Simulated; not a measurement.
**From PBE to G0W0: SnS2 (layers cut from the bulk crystal)**

Wanted: the fundamental gap of SnS2 (layers cut from the bulk crystal) with a many-body correction, and what it costs.

Method: PBE, then G0W0 on it, plane waves, PAW.

## 1. The starting structure

The cell holds 3 atoms: 2 S and 1 Sn. Its edges and angles: a = 3.676 Å, b = 3.676 Å, c = 33.000 Å, α = 90.0°, β = 90.0°, γ = 120.0°. It derives from SnS2. Vacuum lies along c.

The start is a generated structure, not a measured one. At the settings of the band run the largest force is still 0.07 eV/Å. The Coulomb interaction is cut off across the vacuum.

## 2. Relaxation

Gaps follow bond lengths, so the structure is brought to rest first.

This step: DFT, PBE-D3(BJ), plane waves, PAW; PAW set soft_1.

File input.yaml:

```yaml
crystal:
  lattice:
    - [3.6758468805, 0.0, 0.0]
    - [-1.8379234403, 3.1833767789, 0.0]
    - [0.0, 0.0, 33.0]
  atoms:
    - { symbol: S, position: [0.0, 0.0, 0.4557262982] }
    - { symbol: Sn, position: [0.33333333, 0.66666666, 0.5000052775] }
    - { symbol: S, position: [0.66666667, 0.33333334, 0.5442737018] }
  periodic: [true, true, false]
kpoints:
  mp_grid: { grid: [6, 6, 1] }
hamiltonian:
  xc: pbe
  dispersion: d3bj
  pseudopotentials: { kind: paw, paw: { folder: soft_1 } }
scf:
  occupations: { method: fermi_dirac, width: 0.02 }
relax:
  f_tol: 0.01
  max_steps: 100
  cell: {}
```

The run is started by

```sh
$ dft run input.yaml --threads 4 --pin off --max-ram 17510MiB --backend cpu --events-out ev --progress --plain --runs-dir out
```

Numbers of over 12 decimals in the logs are rounded to 6 here.

What it wrote:

```text
Warning: the atoms were moved onto the symmetric positions of the space group found under crystal.symmetry.tolerance 1.0e-5 (fractional; no operation is sought that the atoms, as they stand in a round, miss by more than twice it, and no atom is moved by as much as it), and the run uses the moved positions. Before a round's move an operation carried an atom to 2.32e-4 Å from where it should land, the largest such dist [...]
Engine: dft, aarch64-unknown-linux-gnu
Pseudopotentials: kind: paw
Pseudopotential: S, paw, valence charge 6, recommended cutoff 420 eV (normal), soft_1/S.paw
Pseudopotential: Sn, paw, valence charge 14, recommended cutoff 420 eV (normal), soft_1/Sn.paw
Functional definition: PBE
  parameter kappa = 0.804
  parameter beta = 0.066725
  exchange = pbe_x(kappa = kappa, mu = beta*pi^2/3)
  correlation = pbe_c(beta = beta)
Crystal: 3 atoms, lattice volume = 386.153 Å³
Basis set: ecut = 420 eV, 7539 PW (Γ), exchange–correlation on 50×50×450 points (8 copies of the dense FFT grid, shifted against one another)
Bands: 17, of which v1, the nominal top of the filled ones, is band 13 counted from 1 (12 counted from 0)
Symmetry: 12 space group operations
Space group: P-3m1 (ITA 164), of the structure as read, at distance tolerance 7.3e-5 Å
k-points: 7 of 36
Non-local potential: S, projectors of the file, l = 0: 2, l = 1: 2, l = 2: 1
Non-local potential: Sn, projectors of the file, l = 0: 2, l = 1: 2, l = 2: 2, l = 3: 1
PAW form: soft (Blöchl's): semilocal exchange-correlation on the pseudo side does not see the compensation charge
PAW one-centre angular grid: S, 110 points (default); XC on 64 Gauss nodes
PAW one-centre angular grid: Sn, 590 points (default); XC on 64 Gauss nodes
Initial density: superposition of atomic densities (neutral atoms: chi_scale 0, normalization atom)
Initial wavefunctions: pseudopotential atomic-orbital guess
Functional: x = pbe(κ = 0.804, μ = 0.219515), c = pbe(β = 0.066725)
SCF iter   1: F=—  HF=-7830.767890 eV  |F-HF|=—  |Δ(HF+E_count)|=         —  Δρ=1.73e-2  dr2=1.82e0  ethr=3.10e-3  ⟨swp⟩=17.6  Hψ=1339  notcnv=0
preconditioner: auto → Resta (q_TF=auto, 1.740 Å⁻¹)  ε∞=1.4  [insulator: Δε(μ)=2.129 eV  Ē_g=15.659 eV  σ=0.020 eV  W_gap=1.00  n_scr=18 (ndim 8)  ℏωp=9.6 eV  f_vac=0.787  D(μ)=0.00/eV (n_scr^D=0)  ε∞_Penn≈1.4  vacuum switching on, ρ_ref=1.8e-2 e/Å³]
SCF iter   2: F=—  HF=-7830.267771 eV  |F-HF|=—  |Δ(HF+E_count)|=   5.00e-1  Δρ=7.30e-3  dr2=2.11e-1  ethr=3.10e-3  ⟨swp⟩=5.0  Hψ=391  notcnv=0
SCF iter   3: F=—  HF=-7830.235434 eV  |F-HF|=—  |Δ(HF+E_count)|=   3.23e-2  Δρ=3.59e-3  dr2=3.93e-2  ethr=8.11e-4  ⟨swp⟩=4.6  Hψ=281  notcnv=0
SCF iter   4: F=—  HF=-7830.234307 eV  |F-HF|=—  |Δ(HF+E_count)|=   1.13e-3  Δρ=1.41e-3  dr2=6.44e-3  ethr=1.51e-4  ⟨swp⟩=3.6  Hψ=263  notcnv=0
SCF iter   5: F=—  HF=-7830.234040 eV  |F-HF|=—  |Δ(HF+E_count)|=   2.67e-4  Δρ=2.62e-4  dr2=2.19e-4  ethr=2.48e-5  ⟨swp⟩=3.6  Hψ=257  notcnv=0
SCF iter   6: F=—  HF=-7830.234135 eV  |F-HF|=—  |Δ(HF+E_count)|=   9.49e-5  Δρ=5.74e-5  dr2=1.04e-5  ethr=8.44e-7  ⟨swp⟩=3.3  Hψ=264  notcnv=0
SCF iter   7: F=—  HF=-7830.234077 eV  |F-HF|=—  |Δ(HF+E_count)|=   5.80e-5  Δρ=3.60e-5  dr2=4.51e-6  ethr=3.98e-8  ⟨swp⟩=3.1  Hψ=275  notcnv=0
SCF iter   8: F=—  HF=-7830.234075 eV  |F-HF|=—  |Δ(HF+E_count)|=   2.15e-6  Δρ=1.81e-5  dr2=1.14e-6  ethr=1.74e-8  ⟨swp⟩=2.0  Hψ=187  notcnv=0
SCF iter   9: F=-7830.234074 eV  HF=-7830.234074 eV  |F-HF|=7.64e-8  |Δ(HF+E_count)|=   6.32e-7  Δρ=4.62e-6  dr2=6.06e-8  ethr=3.85e-10  ⟨swp⟩=6.3  Hψ=731  notcnv=0
SCF 1 converged in 9 iterations: F = -7830.234074 eV  dr2 = 6.06e-8
  greatest PAW one-centre occupation: 0.993 electrons in one spin orbital (limit 2), on the Sn atom at site 1 (counted from 0), in its partial waves of l = 2
relax step   1: F+E_penalty+E_count = -7830.23407415 eV  Δ(F+E_penalty+E_count) = +0.000e0 eV  max|allowed force component| = 2.017e-1 eV/Å  Δτ_max = 0.0000 Å  P = +0.127 N/m  Ω = 386.153 Å³  fix = [c, alpha, beta]  reactions: c +0.000 N/m  (9 SCF iters, dr2 threshold 1.00e-7 eV, accepted)
[...]
relax step   2: F+E_penalty+E_count = -7830.22936197 eV  Δ(F+E_penalty+E_count) = +4.712e-3 eV  max|allowed force component| = 2.995e-1 eV/Å  Δτ_max = 0.0536 Å  P = -0.243 N/m  Ω = 382.007 Å³  energy of the carried Pulay correction = +5.805e-5 eV  fix = [c, alpha, beta]  (6 SCF iters, dr2 threshold 3.00e-7 eV, rejected (line search))
[...]
relax step   3: F+E_penalty+E_count = -7830.23829445 eV  Δ(F+E_penalty+E_count) = -4.220e-3 eV  max|allowed force component| = 1.892e-3 eV/Å  Δτ_max = 0.0218 Å  P = -0.030 N/m  Ω = 384.378 Å³  energy of the carried Pulay correction = +2.478e-5 eV  fix = [c, alpha, beta]  reactions: c -0.000 N/m  (9 SCF iters, accepted)
[...]
relax step   4: F+E_penalty+E_count = -7830.23826988 eV  Δ(F+E_penalty+E_count) = +2.457e-5 eV  max|allowed force component| = 1.890e-3 eV/Å  Δτ_max = 0.0000 Å  P = -0.031 N/m  Ω = 384.378 Å³  fix = [c, alpha, beta]  reactions: c -0.000 N/m  stress off target by 3.06e-2 N/m on what of the cell is left free  SCF on the basis re-selected at this cell (its energy is not comparable with the rows above)  (7 SCF iters)
basis re-selected at this cell: Δ(F+E_penalty+E_count) = +2.457e-5 eV, ΔP = -0.000 N/m vs the last step (what re-selecting the basis moved, of the pressure what is left beyond the Pulay correction that the steps carried, after the strain that the cell walked since its last selection, with what the two solves' SCF thresholds leave and, on support functions, any second-order correction that the steps lacked; it is no m [...]
SCF converged after 7 iterations
Free energy (F): -7830.238270 eV
Harris-Foulkes:  -7830.238270 eV  (|F-HF|=4.82e-11)
Internal energy: -7830.238270 eV  (E = F + TS)
E sigma→0 (E₀):  -7830.238270 eV
Fermi energy:    -5.976830 eV
--- Per-component energies (eV) ---
  E_band       = -458.775864
  E_kinetic    = 378.593530
  E_local      = -37767.661806  (includes V_loc(G=0)·N_el)
  E_nonlocal   = 214.305718
  E_hartree    = 18653.120509
  E_xc         = -302.097343
  E_vxc        = -243.751757  (∫ρ·V_xc dr)
  E_paw        = -5589.120283  (= ΣΔE_a)
  E_vpaw       = -346.502660  (= ΣTr[D̂ρ^β])
  E_aug_tail   = 0.000294  (compensation charges beyond the density's cutoff)
  E_ewald      = 16583.315829
  E_disp       = -0.694719  (pairwise vdW)
  E_smearing   = -0.000000  (= −TS)
  E_closure    = 0.000000  (closes the sum)
  Σ components = -7830.238270   (vs F -7830.238270, Δ=0.00e0)
--- Forces (eV/Å), atoms counted from 1 ---
  atom   1  S     -0.00000000    -0.00000000     0.00188992
  atom   2  Sn     0.00000000    -0.00000000     0.00000000
  atom   3  S      0.00000000     0.00000000    -0.00188992
  max |Σ_I F_I| component: 9.25e-18 eV/Å
--- 2D stress c σ (N/m, compression-positive) ---
       -0.030634       0.000000      -0.000000
        0.000000      -0.030634       0.000000
       -0.000000       0.000000      -0.000000
  P = ½ c Tr σ = -0.0306 N/m
--- Relaxed structure (3 steps of the walk, 2 accepted, 1 SCFs on fresh bases) ---
  F+E_penalty+E_count = -7830.23826988 eV   max|allowed force component| = 1.890e-3 eV/Å   (the final SCF, on the basis selected at the relaxed cell)
  cell:  # Å, volume = 384.3776 Å³
    - [3.667387, 2.8801104798064224e-11, 0]
    - [-1.833693, 3.176050, 0]
    - [0, 0, 33.0]
  atoms:
    - { symbol: S, position: [-3.799659040080104e-19, 0, 0.455066] }
    - { symbol: Sn, position: [0.333333, 0.666667, 0.500000] }
    - { symbol: S, position: [0.666667, 0.333333, 0.544934] }
```

The job ended after 5.6 s (4 threads of Arm Neoverse V1, shared host; peak memory 0.59 GiB; 18 s of CPU time).

The steps of the relaxation:

```
step  energy less that of the first step (eV)  largest force component (eV/Å)  volume (Å³)
   1                                   0.0000                          0.2017       386.15
   2                                   0.0047                          0.2995       382.01
   3                                  -0.0042                          0.0019       384.38
  4*                                  -0.0042                          0.0019       384.38
```

Relaxation steps marked * repeat the geometry before them on a plane-wave basis chosen anew for their cell, so energy and pressure can jump there. Relaxation step 2 was tried and not accepted.

Forces are held to the 12 operations that the run works with; a distortion that breaks them can't arise in this run.

| cell as run | before | after | change |
| --- | --- | --- | --- |
| a (Å) | 3.676 | 3.667 | -0.2 % |
| b (Å) | 3.676 | 3.667 | -0.2 % |

The atoms that moved most (Å, along periodic axes as changes of fractional coordinates times the final cell, across vacuum about the mean position):

| atom | dx | dy | dz | length |
| --- | --- | --- | --- | --- |
| S3 | 0.000 | 0.000 | 0.022 | 0.022 |
| S1 | 0.000 | 0.000 | -0.022 | 0.022 |

The relaxed structure:

```xyz
3
Lattice="3.6674 0.0000 0.0000 -1.8337 3.1761 0.0000 0.0000 0.0000 33.0000" Properties=species:S:1:pos:R:3
S     0.0000    0.0000   15.0172
Sn    0.0000    2.1174   16.5000
S     1.8337    1.0587   17.9828
```

## 3. Bands along the symmetry lines

Levels along a band path, at the cheap level, show where the edges lie and whether the meshes to come will hold them.

This step: DFT, PBE, plane waves, PAW; PAW set soft_1.

The cell differs from the one that the last finished run ended in (c 33.000 → 29.100 Å).

File input.yaml:

```yaml
crystal:
  lattice:
    - [3.6673868508, 0.0, 0.0]
    - [-1.8336934254, 3.1760501783, 0.0]
    - [0.0, 0.0, 29.1]
  atoms:
    - { symbol: S, position: [0.0, 0.0, 0.4490439203] }
    - { symbol: Sn, position: [0.3333333333, 0.6666666667, 0.5] }
    - { symbol: S, position: [0.6666666667, 0.3333333333, 0.5509560797] }
  periodic: [true, true, false]
kpoints:
  mp_grid: { grid: [6, 6, 1] }
  band_path:
    path:
      - [0, 0, 0]
      - [0.5, 0, 0]
      - [0.3333333333333, 0.3333333333333, 0]
      - [0, 0, 0]
    npoints: 10
hamiltonian:
  xc: pbe
  pseudopotentials: { kind: paw, paw: { folder: soft_1 } }
scf:
  occupations: { method: fermi_dirac, width: 0.02 }
  n_extra_bands: 5
output:
  eigenvalues: true
  forces: true
  stress: true
  write_density: true
  write_potential: true
  elf: true
  volumetric_format: npy
```

What it wrote:

```text
[...]
Crystal: 3 atoms, lattice volume = 338.951 Å³
Basis set: ecut = 420 eV, 6577 PW (Γ), exchange–correlation on 50×50×400 points (8 copies of the dense FFT grid, shifted against one another)
Bands: 18, of which v1, the nominal top of the filled ones, is band 13 counted from 1 (12 counted from 0)
Symmetry: 12 space group operations
[...]
k-points: 7 of 36
[...]
SCF iter   1: F=—  HF=-7830.067916 eV  |F-HF|=—  |Δ(HF+E_count)|=         —  Δρ=1.83e-2  dr2=1.80e0  ethr=3.10e-3  ⟨swp⟩=16.6  Hψ=1340  notcnv=0
[...]
SCF iter   9: F=-7829.543552 eV  HF=-7829.543552 eV  |F-HF|=5.66e-8  |Δ(HF+E_count)|=   6.66e-7  Δρ=4.11e-6  dr2=4.23e-8  ethr=3.85e-10  ⟨swp⟩=25.6  Hψ=1555  notcnv=0
SCF 1 converged in 9 iterations: F = -7829.543552 eV  dr2 = 4.23e-8
[...]
NSCF: frozen V_eff on 31 k-points
SCF converged after 9 iterations
Free energy (F): -7829.543552 eV
[...]
Internal energy: -7829.543552 eV  (E = F + TS)
E sigma→0 (E₀):  -7829.543552 eV
Fermi energy:    -5.976818 eV
[...]
--- Forces (eV/Å), atoms counted from 1 ---
  atom   1  S     -0.00000000    -0.00000000    -0.07258243
  atom   2  Sn     0.00000000     0.00000000     0.00000000
  atom   3  S      0.00000000     0.00000000     0.07258243
  max |Σ_I F_I| component: 1.85e-17 eV/Å
--- 2D stress c σ (N/m, compression-positive) ---
        1.000147       0.000000       0.000000
        0.000000       1.000147       0.000000
        0.000000       0.000000       0.000000
  P = ½ c Tr σ = 1.0001 N/m
--- Band table (eV; the first three rows and the last of 7) ---
  k-point 0: bands = [... 9 lower, -7.2362, -7.2362, -6.8593, -6.8593, -4.3454, -2.9139, -1.3097, -1.3097, ... 1 higher]
  k-point 1: bands = [... 9 lower, -7.8818, -7.8325, -7.4893, -6.7719, -3.8240, -2.0775, -1.1119 (-1.1119°), -0.7350, ... 1 higher]
  k-point 2: bands = [... 9 lower, -8.7770, -8.6648, -7.2877, -6.9272, -4.6850, -1.8252, -0.5615, -0.1601, ... 1 higher]
  k-point 6: bands = [... 9 lower, -10.2938, -9.8851, -7.4114, -7.4114, -4.1058, -0.6364, -0.6364, 0.7746, ... 1 higher]
  ° read free of the cell's end (the report's vacuum.weakly_bound_levels)
```

The job ended after 2.6 s (4 threads; peak memory 0.57 GiB; 9.3 s of CPU time).

Numbers from this step:

```yaml
filled_bands: 13
gap: 1.572 eV
valence_top_at: k = (0.150, 0.000, 0.000)
conduction_bottom_at: M
least_direct_gap: 1.831 eV
cell_height: 29.10 Å
thickness_between_outer_atoms: 2.966 Å
ionisation_potential_top_face: 6.767 eV
electron_affinity_top_face: 5.196 eV
```

The gap is indirect, with the least direct gap 0.26 eV higher.

Electronic bands along the path, in eV, zero at the top of the highest nominally filled band:

```
  point  band 10  band 11  band 12  band 13  band 14  band 15  band 16  band 17
      Γ    -0.47    -0.47    -0.09    -0.09     2.42     3.85     5.46     5.46
halfway    -1.69    -1.54    -0.61    -0.07     2.59     4.92     6.20     6.42
      M    -2.21    -2.01    -0.51    -0.26     1.57     4.78     6.32     6.35
halfway    -3.01    -2.31    -0.72    -0.46     2.32     5.79     6.18     6.66
      K    -3.53    -3.12    -0.64    -0.64     2.66     6.13     6.13     7.54
halfway    -2.65    -1.26    -0.80    -0.34     2.89     5.58     5.93     6.34
      Γ    -0.47    -0.47    -0.09    -0.09     2.42     3.85     5.46     5.46
```

Electrostatic potential energy in the ca plane at fractional y = 0.000, with atoms of S within 0.2 Å of it. With pseudopotentials it is smooth inside the atoms' cores, unlike the true potential.

Ten even steps from '0' (-28 eV) to '9' (0 eV), each cell a mean:
```
99999999999999999710002788899999999999999999
99999999999999999851015788889999999999999999
99999999999999999986667777888899999999999999
99999999999999999998887656777899999999999999
99999999999999999999886545677789999999999999
99999999999999999999886545677889999999999999
99999999999999999998777666788899999999999999
99999999999999999973246778888999999999999999
99999999999999999820003788899999999999999999
99999999999999999700001788999999999999999999
```
Columns run along c (16.0 Å, from fractional 0.20 to 0.75 of the cell; values clipped at the 3rd and 97th percentile), rows up along a (3.7 Å). Atoms in or near the plane, at fractional coordinates: S at (0.45, 0.00).

ELF in the ca plane at fractional y = 0.000, with atoms of S within 0.2 Å of it. It is the smooth field of the valence electrons, not physical close to the nuclei.

Ten even steps from '0' (0.00) to '9' (0.92), each cell a mean:
```
00000000000001368995158620000000000000000000
00000000000000257998888521111110000000000000
00000000000000125788886322345542100000000000
00000000000000001234443223577775310000000000
00000000000000000000112223588886420000000000
00000000000000000012222223588876410000000000
00000000000000013567764322466654200000000000
00000000000000146899887421223321000000000000
00000000000001368997578620000000000000000000
00000000000001369993038630000000000000000000
```
Columns run along c (16.0 Å, from fractional 0.20 to 0.75 of the cell), rows up along a (3.7 Å). Atoms in or near the plane, at fractional coordinates: S at (0.45, 0.00).

(Part 1 of 2 ends here.)

[Paths, hosts, dates, memory and timing lines, banners, echoed tables and standing remarks are left out of the program output.]

[Logs are printed without paths, hosts, clocks, repeated set-up lines and the standing remarks that a program may print on its own settings, such as how far it seeks lower states.]

[Runs of the session that timed out or met a known fault of the program may be left out.]

[Cells called generated may have been cut or substituted from an entry of the Crystallography Open Database or the Materials Project.]

[Hosts, paths, dates, database ids (printed as entryN), source tags and the programs' standing remarks are cut or masked in the printed files.]
